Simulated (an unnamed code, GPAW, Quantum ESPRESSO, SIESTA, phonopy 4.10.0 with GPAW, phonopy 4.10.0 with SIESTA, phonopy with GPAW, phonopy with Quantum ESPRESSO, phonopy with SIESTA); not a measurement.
# PtSe2 (Sudovikovite): zone-centre modes from displaced atoms, part 2 of 2

Is this structure of PtSe2 (Sudovikovite) stable at the zone centre, and do the programs agree?

Quantum ESPRESSO 7.5; DFT LDA, scalar-relativistic, plane waves, JTH PAW pseudopotentials (first level; the others are named where they enter).

So far, highest optical zone-centre mode (no LO-TO term) (cm⁻¹): step 5 (force constants by phonopy, Quantum ESPRESSO LDA (own cell)) 220.

The database entry behind the starting cell has ideal inner coordinates that were not refined, so it need not match the best structure at ambient conditions.

## 8. Force constants by phonopy, GPAW LDA (own cell)

Level of this step: DFT LDA, scalar-relativistic, plane waves, GPAW PAW setups (phonopy 4.10.0 with GPAW).

Input file phonons.py:

```python
import numpy as np
import phonopy

ph = phonopy.load('phonopy_disp.yaml', produce_fc=False, is_nac=False)
f = np.load('forces.npy')
ph.forces = f - f.mean(axis=1, keepdims=True)
ph.produce_force_constants()
ph.symmetrize_force_constants()
ph.run_qpoints([[0, 0, 0]])
print('THz', np.round(ph.qpoints.frequencies[0], 3))
ph.set_irreps([0, 0, 0], degeneracy_tolerance=0.05)
ph.show_irreps()
```

On the command line:

```console
$ python phonons.py
```

The log of the run:

```text
THz [-0.    -0.    -0.     4.816  4.816  6.181  6.487  6.487  6.546]

-------------------------------
  Irreducible representations
-------------------------------
q-point: [0. 0. 0.]
Point group: -3m
Point group at q-point: -3m

Original rotation matrices:

     1         2         3         4         5         6
 --------  --------  --------  --------  --------  --------
  1  0  0  -1  0  0   0 -1  0   0  1  0  -1  1  0   1 -1  0
  0  1  0   0 -1  0   1 -1  0  -1  1  0  -1  0  0   1  0  0
  0  0  1   0  0 -1   0  0  1   0  0 -1   0  0  1   0  0 -1

     7         8         9        10        11        12
 --------  --------  --------  --------  --------  --------
  0  1  0   0 -1  0   1 -1  0  -1  1  0  -1  0  0   1  0  0
  1  0  0  -1  0  0   0 -1  0   0  1  0  -1  1  0   1 -1  0
  0  0 -1   0  0  1   0  0 -1   0  0  1   0  0 -1   0  0  1

Transformation matrix:

 1.000  0.000  0.000
 0.000  1.000  0.000
 0.000  0.000  1.000

Rotation matrices after transformation matrix:

     E         i        C3        S6        C3        S6
 --------  --------  --------  --------  --------  --------
  1  0  0  -1  0  0   0 -1  0   0  1  0  -1  1  0   1 -1  0
  0  1  0   0 -1  0   1 -1  0  -1  1  0  -1  0  0   1  0  0
  0  0  1   0  0 -1   0  0  1   0  0 -1   0  0  1   0  0 -1

    C2'       sgd       C2'       sgd       C2'       sgd
 --------  --------  --------  --------  --------  --------
  0  1  0   0 -1  0   1 -1  0  -1  1  0  -1  0  0   1  0  0
  1  0  0  -1  0  0   0 -1  0   0  1  0  -1  1  0   1 -1  0
  0  0 -1   0  0  1   0  0 -1   0  0  1   0  0 -1   0  0  1

Character table:

  1 (  -0.000): Not found. Try adjusting tolerance value in IRREPS.
    ( 3,   0.0) ( 3, 180.0) ( 0,   0.0) ( 0,   0.0) ( 0,   0.0) ( 0,   0.0)
    ( 1, 180.0) ( 1,   0.0) ( 1, 180.0) ( 1,   0.0) ( 1, 180.0) ( 1,   0.0)

  4 (   4.816): Eg
    ( 2,   0.0) ( 2,   0.0) ( 1, 180.0) ( 1, 180.0) ( 1, 180.0) ( 1, 180.0)
    ( 0,   0.0) ( 0,   0.0) ( 0,   0.0) ( 0,   0.0) ( 0,   0.0) ( 0,   0.0)

  6 (   6.181): A1g
    ( 1,   0.0) ( 1,   0.0) ( 1,   0.0) ( 1,   0.0) ( 1,   0.0) ( 1,   0.0)
    ( 1,   0.0) ( 1,   0.0) ( 1,   0.0) ( 1,   0.0) ( 1,   0.0) ( 1,   0.0)

  7 (   6.487): Eu
    ( 2,   0.0) ( 2, 180.0) ( 1, 180.0) ( 1,   0.0) ( 1, 180.0) ( 1,   0.0)
    ( 0,   0.0) ( 0,   0.0) ( 0,   0.0) ( 0,   0.0) ( 0,   0.0) ( 0,   0.0)

  9 (   6.546): A2u
    ( 1,   0.0) ( 1, 180.0) ( 1,   0.0) ( 1, 180.0) ( 1,   0.0) ( 1, 180.0)
    ( 1, 180.0) ( 1,   0.0) ( 1, 180.0) ( 1,   0.0) ( 1, 180.0) ( 1,   0.0)
```

Numbers from this step:

```yaml
highest_optical_zone_centre_mode_no_lo_to_term: 218.3 cm⁻¹
lowest_optical_zone_centre_mode: 160.7 cm⁻¹
```

No LO-TO term; unit eigenvectors of the mass-weighted matrix. The modes at Γ (shares of kinetic energy by element, %):

```csv
mode,frequency (cm⁻¹),Pt %,Se %
1,0.0,55,45
2,0.0,55,45
3,0.0,55,45
4,160.7,0,100
5,160.7,0,100
6,206.2,0,100
7,216.4,45,55
8,216.4,45,55
9,218.3,45,55
```

The highest optical mode goes from 220.1 cm⁻¹ in the first level to 218.3 cm⁻¹, in a cell 0.2 % smaller.

## 9. Side by side: Quantum ESPRESSO LDA JTH PAW 40 (own cell) and GPAW LDA 600 (own cell)

Modes are matched by rank at each shared wavevector, so modes of unlike symmetry can be paired where their order differs.

Worked out from the results:

```
root-mean-square difference : 2.51 cm⁻¹
largest difference          : 3.56 cm⁻¹
```

Mode numbers are those of the first run; the acoustic modes at Γ are left out. Frequencies side by side, by row:

```csv
q (reciprocal lattice),mode,Quantum ESPRESSO LDA JTH PAW 40 (own cell) (cm⁻¹),GPAW LDA 600 (own cell) (cm⁻¹)
0 0 0,4,162.6,160.7
0 0 0,5,162.6,160.7
0 0 0,6,207.7,206.2
0 0 0,7,220,216.4
0 0 0,8,220,216.4
0 0 0,9,220.1,218.3
```

The largest difference on the solved modes is 3.6 cm⁻¹, 1.6 % of the first level's highest frequency, between 220 and 216 cm⁻¹ as paired by rank.

## 10. The level's own cell, SIESTA LDA DZP

A level has its own equilibrium cell, which is sought here; levels that aren't relaxed below take the first one's cell. Strictly confined atomic orbitals (DZP) keep the basis small; forces then carry an error of the basis and a ripple from the real-space grid.

This step: DFT LDA, numerical atomic orbitals (DZP), PseudoDojo norm-conserving pseudopotentials converted to PSML (SIESTA 5.4.2).

Input file relax.py:

```python
import os
import numpy as np
from ase.io import read, write
from ase.units import Rydberg
from ase.calculators.siesta import Siesta
from ase.calculators.siesta.parameters import Species
from ase.constraints import FixSymmetry
from ase.optimize import BFGS
from ase.filters import FrechetCellFilter

def calculator(label):
    return Siesta(label='siesta', directory=label, command='mpirun -n 4 siesta < PREFIX.fdf > PREFIX.out', xc='PW92', basis_set='DZP',
                  energy_shift=0.005 * Rydberg, mesh_cutoff=800 * Rydberg, spin='non-polarized', pseudo_path=os.path.abspath('pseudo'), symlink_pseudos=True,
                  species=[Species(symbol=e, basis_set='DZP', pseudopotential=e + '.psml') for e in ['Pt', 'Se']],
                  fdf_arguments={'kgrid.MonkhorstPack': ['15 0 0 0.0', '0 15 0 0.0', '0 0 10 0.0'], 'SCF.DM.Tolerance': 1e-6, 'MaxSCFIterations': 200, 'SCF.MustConverge': True,
                                 'ElectronicTemperature': '0.1 eV', 'SCF.Mixer.Weight': 0.2, 'SCF.Mixer.History': 8, 'Diag.ParallelOverK': True,
                                 'Grid.CellSampling': ['0.5 0.5 0.0', '0.5 0.0 0.5', '0.0 0.5 0.5']})

atoms = read('POSCAR')
atoms.set_constraint(FixSymmetry(atoms, symprec=1e-3))
atoms.calc = calculator('relax')
opt = BFGS(FrechetCellFilter(atoms), trajectory='relax.traj')
if not opt.run(fmax=0.002, steps=80):
    raise RuntimeError('relaxation not converged')
print('cell', atoms.cell.cellpar().round(4), 'volume per atom', round(atoms.get_volume() / len(atoms), 4))
```

Input file POSCAR:

```
Pt Se
 1.0000000000000000
     3.7441425959634453    0.0000000000000000    0.0000000000000000
    -1.8720712979817227    3.2425226034957588    0.0000000000000000
     0.0000000000000000    0.0000000000000000    4.7534764000000003
 Pt  Se 
   1   2
Direct
  0.0000000000000000  0.0000000000000000  0.0000000000000000
  0.3333333333333332  0.6666666666666665  0.2657109000000000
  0.6666666666666665  0.3333333333333333  0.7342891000000000
```

On the command line:

```console
$ python relax.py
```

The log of the run:

```text
[clock times left out]
Step          Energy          fmax
BFGS:    0   -10149.563541        0.649327
BFGS:    1   -10149.585634        0.447193
BFGS:    2   -10149.600457        0.122584
[...]
BFGS:   14   -10149.609457        0.002039
BFGS:   15   -10149.609457        0.000091
cell [  3.7476   3.7476   5.0678  90.      90.     120.    ] volume per atom 20.5462
```

Relaxation path:

```csv
step,energy less that of the first step (eV),largest force (eV/Å),volume (Å³)
1,0.0000,0.5899,57.71
2,-0.0221,0.3556,58.24
3,-0.0369,0.0060,59.13
4,-0.0372,0.0285,59.21
5,-0.0378,0.0671,59.38
6,-0.0390,0.1059,59.66
7,-0.0411,0.1352,60.08
8,-0.0435,0.1284,60.63
9,-0.0444,0.0827,60.82
10,-0.0448,0.0412,60.86
11,-0.0451,0.0106,60.91
12,-0.0455,0.0193,61.10
13,-0.0458,0.0255,61.39
14,-0.0459,0.0122,61.63
15,-0.0459,0.0019,61.64
16,-0.0459,0.0002,61.64
```

```csv
"conventional cell, symmetrised",before,after,change
a (Å),3.744,3.748,+0.1 %
b (Å),3.744,3.748,+0.1 %
c (Å),4.753,5.068,+6.6 %
volume (Å³/atom),19.24,20.55,+6.8 %
```

The atoms that moved most (Å, as changes of fractional coordinates times the final cell):

```csv
atom,dx,dy,dz,length
Se2,0.000,0.000,-0.030,0.030
Se3,0.000,0.000,0.030,0.030
```

The relaxed structure:

```cif
data_structure
_symmetry_space_group_name_H-M 'P 1'
_symmetry_Int_Tables_number 1
_cell_length_a 3.7476
_cell_length_b 3.7476
_cell_length_c 5.0678
_cell_angle_alpha 90.000
_cell_angle_beta 90.000
_cell_angle_gamma 120.000
_cell_volume 61.64
loop_
_atom_site_label
_atom_site_type_symbol
_atom_site_fract_x
_atom_site_fract_y
_atom_site_fract_z
_atom_site_occupancy
Pt1 Pt 0.00000 0.00000 0.00000 1
Se2 Se 0.33333 0.66667 0.25970 1
Se3 Se 0.66667 0.33333 0.74030 1
```

Numbers from this step:

* volume per atom: 20.55 Å³

Its volume is 6.8 % above that of the first level, more than one functional should allow: the basis or the potentials of one of the two are at fault.

## 11. Forces on displaced atoms, SIESTA LDA DZP (own cell)

Input file forces.py:

```python
import os
import numpy as np
from ase.io import read, write
from ase.units import Rydberg
from ase.calculators.siesta import Siesta
from ase.calculators.siesta.parameters import Species
from glob import glob

def calculator(label):
    return Siesta(label='siesta', directory=label, command='mpirun -n 4 siesta < PREFIX.fdf > PREFIX.out', xc='PW92', basis_set='DZP',
                  energy_shift=0.005 * Rydberg, mesh_cutoff=800 * Rydberg, spin='non-polarized', pseudo_path=os.path.abspath('pseudo'), symlink_pseudos=True,
                  species=[Species(symbol=e, basis_set='DZP', pseudopotential=e + '.psml') for e in ['Pt', 'Se']],
                  fdf_arguments={'kgrid.MonkhorstPack': ['15 0 0 0.0', '0 15 0 0.0', '0 0 10 0.0'], 'SCF.DM.Tolerance': 1e-6, 'MaxSCFIterations': 200, 'SCF.MustConverge': True,
                                 'ElectronicTemperature': '0.1 eV', 'SCF.Mixer.Weight': 0.2, 'SCF.Mixer.History': 8, 'Diag.ParallelOverK': True,
                                 'Grid.CellSampling': ['0.5 0.5 0.0', '0.5 0.0 0.5', '0.0 0.5 0.5']})

forces = []
for name in sorted(glob('POSCAR-*')):
    atoms = read(name, format='vasp')
    atoms.calc = calculator(name.replace('POSCAR', 'disp'))
    forces.append(atoms.get_forces())
    print(name, 'energy', round(atoms.get_potential_energy(), 6), 'eV  largest force', round(float(abs(forces[-1]).max()), 5), 'eV/A', flush=True)
np.save('forces.npy', np.array(forces))
```

Input file POSCAR:

```
Pt Se
 1.0000000000000000
     3.7475968392937258    0.0000000000000000    0.0000000000000000
    -1.8737984196468631    3.2455140659706352    0.0000000000000000
     0.0000000000000000    0.0000000000000000    5.0677625000000006
 Pt  Se 
   1   2
Direct
  0.0000000000000000  0.0000000000000000  0.0000000000000000
  0.3333333333333333  0.6666666666666666  0.2597000000000000
  0.6666666666666666  0.3333333333333333  0.7403000000000000
```

Input file displace.py:

```python
import phonopy
from phonopy.interface.calculator import read_crystal_structure, write_supercells_with_displacements

cell, info = read_crystal_structure('POSCAR', interface_mode='vasp')
ph = phonopy.Phonopy(cell, supercell_matrix=[1, 1, 1], primitive_matrix='P')
ph.generate_displacements(distance=0.02)
write_supercells_with_displacements('vasp', ph.supercell, ph.supercells_with_displacements)
ph.save('phonopy_disp.yaml')
print(len(ph.supercells_with_displacements), 'displaced supercells of', len(ph.supercell), 'atoms')
```

On the command line:

```console
$ python displace.py
$ python forces.py
```

The log of the run:

```text
POSCAR-001 energy -10149.578821 eV  largest force 0.27549 eV/A
POSCAR-002 energy -10149.579971 eV  largest force 0.16002 eV/A
POSCAR-003 energy -10149.580791 eV  largest force 0.16778 eV/A
```

Numbers from this step:

| Item | Value |
| --- | --- |
| net force left over, by displaced cell | 1.20e-4, 1.00e-4, 9.00e-5 eV/Å |

The largest force components lie between 0.16 and 0.28 eV/Å.

## 12. Force constants by phonopy, SIESTA LDA DZP (own cell)

phonons.py is that of step 8.

On the command line:

```console
$ python phonons.py
```

The log of the run:

```text
THz [-0.    -0.     0.     4.901  4.901  6.048  6.926  6.929  6.929]

-------------------------------
  Irreducible representations
-------------------------------
q-point: [0. 0. 0.]
Point group: -3m
Point group at q-point: -3m

Original rotation matrices:

     1         2         3         4         5         6
 --------  --------  --------  --------  --------  --------
  1  0  0  -1  0  0   0 -1  0   0  1  0  -1  1  0   1 -1  0
  0  1  0   0 -1  0   1 -1  0  -1  1  0  -1  0  0   1  0  0
  0  0  1   0  0 -1   0  0  1   0  0 -1   0  0  1   0  0 -1

     7         8         9        10        11        12
 --------  --------  --------  --------  --------  --------
[...]
Transformation matrix:

 1.000 -0.000  0.000
 0.000  1.000  0.000
 0.000  0.000  1.000

Rotation matrices after transformation matrix:

     E         i        C3        S6        C3        S6
 --------  --------  --------  --------  --------  --------
[...]
C2'       sgd       C2'       sgd       C2'       sgd
 --------  --------  --------  --------  --------  --------
[...]
1  0  0  -1  0  0   0 -1  0   0  1  0  -1  1  0   1 -1  0
  0  0 -1   0  0  1   0  0 -1   0  0  1   0  0 -1   0  0  1

Character table:

  1 (  -0.000): Not found. Try adjusting tolerance value in IRREPS.
    ( 3,   0.0) ( 3, 180.0) ( 0,   0.0) ( 0,   0.0) ( 0,   0.0) ( 0,   0.0)
    ( 1, 180.0) ( 1,   0.0) ( 1, 180.0) ( 1,   0.0) ( 1, 180.0) ( 1,   0.0)

  4 (   4.901): Eg
    ( 2,   0.0) ( 2,   0.0) ( 1, 180.0) ( 1, 180.0) ( 1, 180.0) ( 1, 180.0)
[...]
6 (   6.048): A1g
[...]
7 (   6.926): Not found. Try adjusting tolerance value in IRREPS.
    ( 3,   0.0) ( 3, 180.0) ( 0,   0.0) ( 0,   0.0) ( 0,   0.0) ( 0,   0.0)
    ( 1, 180.0) ( 1,   0.0) ( 1, 180.0) ( 1,   0.0) ( 1, 180.0) ( 1,   0.0)
```

Numbers from this step:

- highest optical zone-centre mode (no LO-TO term): 231.1 cm⁻¹
- lowest optical zone-centre mode: 163.5 cm⁻¹

No LO-TO term; unit eigenvectors of the mass-weighted matrix. Modes at Γ, with each element's share of the kinetic energy:

```csv
mode,frequency (cm⁻¹),Pt %,Se %
1,0.0,55,45
2,0.0,55,45
3,0.0,55,45
4,163.5,0,100
5,163.5,0,100
6,201.8,0,100
7,231.0,45,55
8,231.1,45,55
9,231.1,45,55
```

The highest optical mode goes from 220 cm⁻¹ in the first level to 231 cm⁻¹, in a cell 6.8 % larger.

## 13. Side by side: Quantum ESPRESSO LDA JTH PAW 40 (own cell) and SIESTA LDA DZP (own cell)

Modes are paired by rank here, not by symmetry.

Numbers from this step:

* root-mean-square difference: 8.23 cm⁻¹
* largest difference: 11.18 cm⁻¹

Mode numbers are those of the first run; the acoustic modes at Γ are left out. Frequencies side by side, by row:

```csv
q (reciprocal lattice),mode,Quantum ESPRESSO LDA JTH PAW 40 (own cell) (cm⁻¹),SIESTA LDA DZP (own cell) (cm⁻¹)
0 0 0,4,162.6,163.5
0 0 0,5,162.6,163.5
0 0 0,6,207.7,201.8
0 0 0,7,220,231
0 0 0,8,220,231.1
0 0 0,9,220.1,231.1
```

The largest difference on the solved modes is 11.2 cm⁻¹, 5.1 % of the first level's highest frequency, between 220 and 231 cm⁻¹ as paired by rank.

## 14. All levels side by side

Results are set side by side.

Optical modes at the zone centre, no LO-TO term. Levels:

```csv
level,volume (Å³/atom),highest (cm⁻¹),median (cm⁻¹),lowest optical (cm⁻¹),imaginary modes
Quantum ESPRESSO LDA JTH PAW 40 (own cell),19.24,220.1,213.8,162.6,0
GPAW LDA 600 (own cell),19.2,218.3,211.3,160.7,0
SIESTA LDA DZP (own cell),20.55,231.1,216.4,163.5,0
```

The highest mode spans 218.3 to 231.1 cm⁻¹ over the rows.

## 15. Summary of results

```
space group after relaxation                                                : P-3m1
highest and lowest optical mode, Quantum ESPRESSO LDA JTH PAW 40 (own cell) : 220 and 163 cm⁻¹
highest and lowest optical mode, GPAW LDA 600 (own cell)                    : 218 and 161 cm⁻¹
highest and lowest optical mode, SIESTA LDA DZP (own cell)                  : 231 and 164 cm⁻¹
highest optical zone-centre mode (no LO-TO term) (first level)              : 220.1 cm⁻¹
```

What this shows: With Quantum ESPRESSO LDA the optical modes of PtSe2 (Sudovikovite) at the zone centre run from 163 to 220 cm⁻¹, so it is stable at Γ. Each in its own relaxed cell, GPAW LDA 600 misses Quantum ESPRESSO LDA JTH PAW 40 by 1.1 %, and SIESTA LDA DZP, the farthest, misses it by 3.7 % of its highest frequency (root mean square). GPAW LDA 600 (own cell) and SIESTA LDA DZP (own cell) stand 4.7 % apart by the same measure. The levels ran on unlike k meshes (15×15×10 and 15×15×8), which enters the differences in a metal. Where modes are paired by rank, a crossing of modes can hide larger changes than these shares show. No row of the table has an imaginary mode at the zone centre; other wavevectors were not solved. These are harmonic frequencies at zero temperature: anharmonic shifts and linewidths and thermal expansion are left out. Spin-orbit coupling is left out, which can matter for the heavy elements here. In a metal the frequencies hang on the k mesh and the smearing, most of all near Kohn anomalies. The unnamed code's run uses PAW files made for PBE under another functional. The electrons are smeared by 0.1 eV in the forces, which acts like an electron temperature; in a metal or semimetal, modes can move by several per cent with it and with the k mesh.

[Host names and launcher messages were left out of these logs when they were recorded.]

[Logs are printed without paths, hosts, clocks, repeated set-up lines and the standing remarks that a program may print on its own settings, such as how far it seeks lower states.]

[Hosts, paths, dates, database ids (printed as entryN), source tags and the programs' standing remarks are cut or masked in the printed files.]
